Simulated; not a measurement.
# B2Ru (Pmmn): Migdal–Eliashberg transition temperature

Aim: the phonon-mediated transition temperature of B2Ru (Pmmn) at ambient pressure, over a range of μ*. The cell shown first is a relaxed one, from steps not shown here.

Method: DFT LDA, scalar-relativistic, plane waves, PAW; PAW set soft_1.

**Measured values to reproduce.**

“Possible multigap Type-I superconductivity in the layered Boride RuB2” (2017, arxiv:1709.06954) reports for RuB2, by SQUID dc magnetic susceptibility at 10 Oe (arc-melted polycrystal): superconducting transition temperature (Tc from peak in d(chi)/dT) 1.5 K.

Most raw output is cut from this account.

## 1. The cell after earlier relaxation steps

The structure is orthorhombic, space group Pmmn (No. 59). Conventional cell: a = 2.832 Å, b = 4.597 Å, c = 4.000 Å, α = 90.00°, β = 90.00°, γ = 90.00°. Nearest to B lie 3 B at 1.80 to 1.86 Å and 4 Ru at 2.14 to 2.24 Å. Nearest to Ru lie 8 B at 2.14 to 2.24 Å. Farther neighbours are not listed.

## 2. Resistivity: q 2×2×2, k 8×6×6, scattering 12×8×8

The run that gives the couplings also evaluates McMillan's and Allen and Dynes's formulas and, where asked, the Eliashberg equations, over a range of μ*.

input.yaml reads:

```yaml
crystal:
  lattice:
    - [2.8317483568, 0.0, 0.0]
    - [0.0, 4.596853433, 0.0]
    - [0.0, 0.0, 4.0004511246]
  atoms:
    - { symbol: B, position: [0.0, 0.8043257952, 0.3627437503] }
    - { symbol: B, position: [0.0, 0.1956742048, 0.3627437503] }
    - { symbol: B, position: [0.5, 0.3043257952, 0.6372562497] }
    - { symbol: B, position: [0.5, 0.6956742048, 0.6372562497] }
    - { symbol: Ru, position: [0.0, 0.0, 0.8486016703] }
    - { symbol: Ru, position: [0.5, 0.5, 0.1513983297] }
kpoints:
  mp_grid: { grid: [8, 6, 6] }
hamiltonian:
  xc: lda
  pseudopotentials: { kind: paw, paw: { folder: soft_1 }, xc_functional: pbe }
scf:
  occupations: { method: methfessel_paxton, width: 0.2 }
output:
  eigenvalues: true
phonons:
  method: dfpt
  qmesh: [2, 2, 2]
  temperatures: { t_max: 1000, t_step: 50 }
  qpath:
    path:
      - [[0.0, 0.0, 0.0], [0.5, 0.0, 0.0], [0.5, 0.5, 0.0], [0.0, 0.5, 0.0], [0.0, 0.0, 0.0], [0.0, 0.0, 0.5], [0.5, 0.0, 0.5], [0.5, 0.5, 0.5], [0.0, 0.5, 0.5], [0.0, 0.0, 0.5]]
      - [[0.5, 0.0, 0.0], [0.5, 0.0, 0.5]]
      - [[0.0, 0.5, 0.0], [0.0, 0.5, 0.5]]
      - [[0.5, 0.5, 0.0], [0.5, 0.5, 0.5]]
    npoints: 10
  electrical_resistivity:
    mesh: [12, 8, 8]
    temperatures: [20.0, 50.0, 80.0, 100.0, 150.0, 200.0, 273.0, 300.0, 400.0, 500.0, 600.0, 800.0]
  superconductivity: { mesh: [12, 8, 8] }
```

Started as:

```sh
dft run input.yaml --threads 8 --pin off --max-ram 20480MiB --backend cpu --events-out ev --progress --plain --runs-dir out
```

Wall time 2.4 min (8 threads of Arm Neoverse V2, shared host); peak memory 1.3 GiB.

This step gave:

```yaml
volume_per_atom: 8.679 Å³/atom
metallic_on_mesh: yes
gap_on_the_k_mesh: 0 eV
zero_point_energy: 0.5441 eV/cell
share_of_imaginary_modes_in_the_plain_interpolation_between_solved_wavevectors: 0
highest_frequency_solved_or_plainly_interpolated: 850.9 cm⁻¹
debye_temperature_second_moment: 990 K
resistivity_at_300_k: 24.82 μΩ cm, mean of the axes
coupling_constant_lambda: 0.3817
density_of_states_at_the_fermi_level: 0.7412 states/eV a spin and cell
log_mean_phonon_energy_omega_log: 33.42 meV
transport_coupling_constant_lambda_tr: 0.3775, 0.4527, 0.4391 (xx, yy, zz)
drude_plasma_energy: 3.573, 3.907, 3.688 eV (xx, yy, zz)
resistivity_times_mean_free_path: 21.69, 15.27, 17.44 × 10⁻¹⁶ Ω m² (xx, yy, zz)
second_moment_phonon_energy_omega: 46.26 meV
```

An empty cell: under 1 mK by a formula, or no transition down to the floor of the Eliashberg search. Transition temperatures:

```csv
μ*,McMillan Tc (K),Allen–Dynes Tc (K),isotropic Fermi-surface Tc (K),isotropic full bandwidth Tc (K),anisotropic Fermi-surface Tc (K),anisotropic full bandwidth Tc (K),anisotropic narrow window Tc (K)
0.08,2.01,2.04,1.78,1.47,2.59,2.59,2.6
0.1,1.23,1.25,1.07,0.896,1.75,1.77,1.78
0.12,0.684,0.693,0.586,0.495,1.14,1.15,1.16
0.13,0.484,0.491,0.416,0.352,0.907,0.914,0.92
0.14,0.329,0.334,0.286,0.241,0.716,0.714,0.719
0.16,0.13,0.132,0.12,-,0.435,0.419,0.422
0.2,0.00734,0.00742,-,-,0.155,0.129,0.131
```

## 3. Resistivity: scattering mesh 20×12×12

The next rung changes the scattering mesh, which samples the Fermi surface.

Changes to input.yaml since step 2:

```diff
@@ -33,4 +33,4 @@
   electrical_resistivity:
-    mesh: [12, 8, 8]
+    mesh: [20, 12, 12]
     temperatures: [20.0, 50.0, 80.0, 100.0, 150.0, 200.0, 273.0, 300.0, 400.0, 500.0, 600.0, 800.0]
-  superconductivity: { mesh: [12, 8, 8] }
+  superconductivity: { mesh: [20, 12, 12] }
```

Wall time 3.9 min (8 threads); peak memory 3.4 GiB.

This step gave:

```yaml
resistivity_at_300_k: 25.37 μΩ cm, mean of the axes
coupling_constant_lambda: 0.3521
density_of_states_at_the_fermi_level: 0.603 states/eV a spin and cell
log_mean_phonon_energy_omega_log: 33 meV
transport_coupling_constant_lambda_tr: 0.3165, 0.4049, 0.3918 (xx, yy, zz)
drude_plasma_energy: 3.327, 4.079, 3.582 eV (xx, yy, zz)
resistivity_times_mean_free_path: 23.43, 14.48, 19.36 × 10⁻¹⁶ Ω m² (xx, yy, zz)
second_moment_phonon_energy_omega: 47.16 meV
```

An empty cell: under 1 mK by a formula, or no transition down to the floor of the Eliashberg search. Transition temperatures:

```csv
μ*,McMillan Tc (K),Allen–Dynes Tc (K),isotropic Fermi-surface Tc (K),isotropic full bandwidth Tc (K),anisotropic Fermi-surface Tc (K),anisotropic full bandwidth Tc (K),anisotropic narrow window Tc (K)
0.08,1.28,1.3,1.12,1.13,1.75,1.74,1.75
0.1,0.711,0.721,0.608,0.626,1.1,1.1,1.1
0.12,0.345,0.35,0.295,0.311,0.648,0.657,0.651
0.13,0.225,0.227,0.194,0.209,0.486,0.497,0.489
0.14,0.138,0.14,0.122,0.135,0.358,0.37,0.361
0.16,0.0415,0.042,-,-,0.183,0.195,0.187
0.2,-,-,-,-,-,-,-
```

The Eliashberg function α²F has structure finer than the step of the table below, so its rows give means over 5 meV, whole bins alone (the curve runs from 0.412 to 105 meV). Peaks (meV: height): α²F 21.8: 0.253, 28.4: 0.280, 35.0: 0.207, 68.8: 0.0816, 79.5: 0.0834, 85.3: 0.342; α²F tr 21.8: 0.318, 28.4: 0.290, 35.0: 0.271, 58.9: 0.0535, 68.8: 0.0637, 79.5: 0.0679, 85.3: 0.297.

Table of Eliashberg function α²F by phonon energy; means over each step:

```csv
phonon energy (meV),α²F,α²F tr
5,6.7e-4,3.7e-4
10,0.00699,0.00771
15,0.0258,0.0312
20,0.138,0.156
25,0.186,0.229
30,0.183,0.181
35,0.100,0.109
40,0,0
45,0,0
50,1.2e-4,1.6e-4
55,0.0354,0.0316
60,0.0465,0.0391
65,0.0328,0.0227
70,0.0401,0.0336
75,0.0427,0.0445
80,0.0539,0.0494
85,0.244,0.215
90,0.186,0.154
95,0.0509,0.0489
100,0.0152,0.0150
```

The Eliashberg function α²F has structure finer than the step of the table below, so its rows give means over 2.5 meV, whole bins alone (the curve runs from 0.412 to 105 meV). Peaks (meV: height): α²F 21.84: 0.253, 28.44: 0.280, 35.03: 0.207, 68.82: 0.0816, 79.54: 0.0834, 85.31: 0.342; B 68.82: 0.0784, 79.54: 0.0823, 85.31: 0.334; Ru 21.84: 0.237, 28.44: 0.273, 35.03: 0.203.

Table of Eliashberg function α²F by phonon energy; means over each step:

```csv
phonon energy (meV),α²F,B,Ru
2.5,7.1e-5,8.2e-7,2.0e-5
5.0,5.9e-4,1.0e-4,4.7e-4
7.5,0.00177,2.8e-4,0.00149
10.0,0.00533,7.0e-4,0.00460
12.5,0.0175,0.00187,0.0156
15.0,0.0241,0.00248,0.0216
17.5,0.0492,0.00429,0.0449
20.0,0.129,0.00873,0.121
22.5,0.223,0.0117,0.211
25.0,0.189,0.00647,0.182
27.5,0.191,0.00561,0.186
30.0,0.188,0.00598,0.182
32.5,0.129,0.00403,0.125
35.0,0.132,0.00301,0.129
37.5,8.7e-4,1.7e-5,8.6e-4
40.0,0,0,0
42.5,0,0,0
45.0,0,0,0
47.5,0,0,0
50.0,0,0,0
52.5,0.00426,0.00398,2.8e-4
55.0,0.0392,0.0363,0.00297
57.5,0.0573,0.0537,0.00360
60.0,0.0497,0.0477,0.00205
62.5,0.0264,0.0251,0.00126
65.0,0.0301,0.0289,0.00113
67.5,0.0571,0.0551,0.00196
70.0,0.0385,0.0370,0.00153
72.5,0.0198,0.0187,0.00112
75.0,0.0440,0.0424,0.00163
77.5,0.0631,0.0619,0.00121
80.0,0.0513,0.0506,7.1e-4
82.5,0.0764,0.0746,0.00181
85.0,0.288,0.281,0.00640
87.5,0.286,0.283,0.00322
90.0,0.186,0.184,0.00115
92.5,0.0854,0.0848,6.5e-4
95.0,0.0511,0.0506,4.3e-4
97.5,0.0221,0.0218,2.9e-4
100.0,0.0146,0.0144,2.1e-4
102.5,0.0116,0.0114,2.0e-4
```

Anisotropic full-bandwidth solution, weighted at the Fermi level. Gaps:

```csv
mu*,T (K),mean gap (meV),5 % (meV),95 % (meV),mean Z
0.1,0.275,0.143,0.0604,0.228,1.36
0.1,0.549,0.134,0.0564,0.214,1.36
0.1,0.824,0.106,0.0441,0.17,1.36
0.1,0.988,0.0709,0.0293,0.114,1.36
0.13,0.124,0.0614,0.0196,0.104,1.36
0.13,0.248,0.0574,0.0182,0.0978,1.36
0.13,0.373,0.0452,0.0141,0.0773,1.36
0.13,0.447,0.0302,0.00933,0.0516,1.36
0.16,0.0488,0.0226,0.00413,0.0414,1.36
0.16,0.0975,0.021,0.00379,0.0386,1.36
0.16,0.146,0.0164,0.00289,0.0303,1.36
0.16,0.176,0.011,0.00189,0.0202,1.36
```

Table of dTc/da2F by phonon energy:

```csv
phonon energy (meV),dTc/da2F (K/meV)
2.5,-
5.0,1.66
7.5,1.25
10.0,1.01
12.5,0.848
15.0,0.731
17.5,0.642
20.0,0.572
22.5,0.515
25.0,0.469
27.5,0.429
30.0,0.395
32.5,0.366
35.0,0.340
37.5,0.318
40.0,0.298
42.5,0.281
45.0,0.265
47.5,0.249
50.0,0.236
52.5,0.225
55.0,0.214
57.5,0.204
60.0,0.195
62.5,0.186
65.0,0.178
67.5,0.171
70.0,0.164
72.5,0.158
75.0,0.152
77.5,0.146
80.0,0.141
82.5,0.136
85.0,0.131
87.5,0.127
90.0,0.123
92.5,0.119
95.0,0.115
97.5,0.112
100.0,0.108
102.5,0.105
105.0,0.102
```

The share of the Fermi-level states by lambda of a state:

```csv
lambda of a state,share of the Fermi-level states
0.182,0.0106
0.199,0.0071
0.217,0.0582
0.234,0.0138
0.251,0.0445
0.269,0.0504
0.286,0.0553
0.303,0.0343
0.321,0.0778
0.338,0.119
0.355,0.137
0.373,0.117
0.390,0.0548
0.407,0.0373
0.425,0.0316
0.442,0.0392
0.459,0.037
0.476,0.0105
0.494,0.0021
0.511,0.0279
0.528,0.0014
0.546,0.0265
0.563,0
0.580,0.0074
```

## 4. Results

| Property | Result |
| --- | --- |
| meshes | q 2×2×2, k 8×6×6, scattering 20×12×12 |
| coupling constant λ | 0.352 |
| log mean phonon energy ħω_log | 33 meV |
| Allen–Dynes Tc at μ* = 0.1 | 0.721 K |
| Allen–Dynes Tc at μ* = 0.13 | 0.227 K |
| anisotropic Eliashberg Tc at μ* = 0.1 | 1.1 K |
| anisotropic Eliashberg Tc at μ* = 0.13 | 0.497 K |

In words: In the last run (LDA, q 2×2×2, k 8×6×6, scattering 20×12×12), with λ = 0.35 and ħω_log = 33 meV, Tc at μ* = 0.13 is 0.23 K by McMillan's formula, 0.23 K by Allen and Dynes's and 0.50 K by the anisotropic Eliashberg equations. Raising μ* from 0.10 to 0.16 lowers the Allen–Dynes value from 0.72 to 0.042 K. The mean gap at a quarter of Tc gives 2Δ/k_B Tc = 2.87, against 3.53 in weak-coupling theory. The gap spreads from 0.020 to 0.10 meV over nine tenths of the Fermi surface. By the run's own test λ is not converged in the fine mesh: it moves by 23 % between the two finest. The run's transport test calls it not converged in the mesh; ρ(300 K) moves by 34 % in the component that moves most. λ of these runs moves by 15 to 23 % between their two finest meshes, and Tc by more, so small gaps between the runs or to the measured value rank nothing. These meshes are coarse. Over the runs, λ takes the values 0.382 and 0.352, in the order shown. μ* is a typed number, phonons are harmonic, and spin fluctuations are left out; at μ* = 0.13 McMillan's formula turns 1 % in λ into about 10 % in Tc.

Calculation against experiment:

```
                                                   quantity  measured  Allen–Dynes, LDA, q 2×2×2, fine 12×8×8  Eliashberg, LDA, q 2×2×2, fine 12×8×8  Allen–Dynes, LDA, q 2×2×2, fine 20×12×12  Eliashberg, LDA, q 2×2×2, fine 20×12×12
superconducting transition temperature (μ* = 0.13) (kelvin)       1.5                          0.49 (-67.3 %)                         0.91 (-39.1 %)                            0.23 (-84.9 %)                           0.50 (-66.9 %)
```

Measured values from arxiv:1709.06954 (2017).

**Verdict.** For the superconducting transition temperature, of the levels listed nearest comes Eliashberg, LDA, q 2×2×2, fine 12×8×8 (-39.1 %, a clear miss) and farthest Allen–Dynes, LDA, q 2×2×2, fine 20×12×12 (-84.9 %, a clear miss). Limits of convergence are named above.

[Logs are printed without paths, hosts, clocks, repeated set-up lines and the standing remarks that a program may print on its own settings, such as how far it seeks lower states.]

[Hosts, paths, dates, database ids (printed as entryN), source tags and the programs' standing remarks are cut or masked in the printed files.]
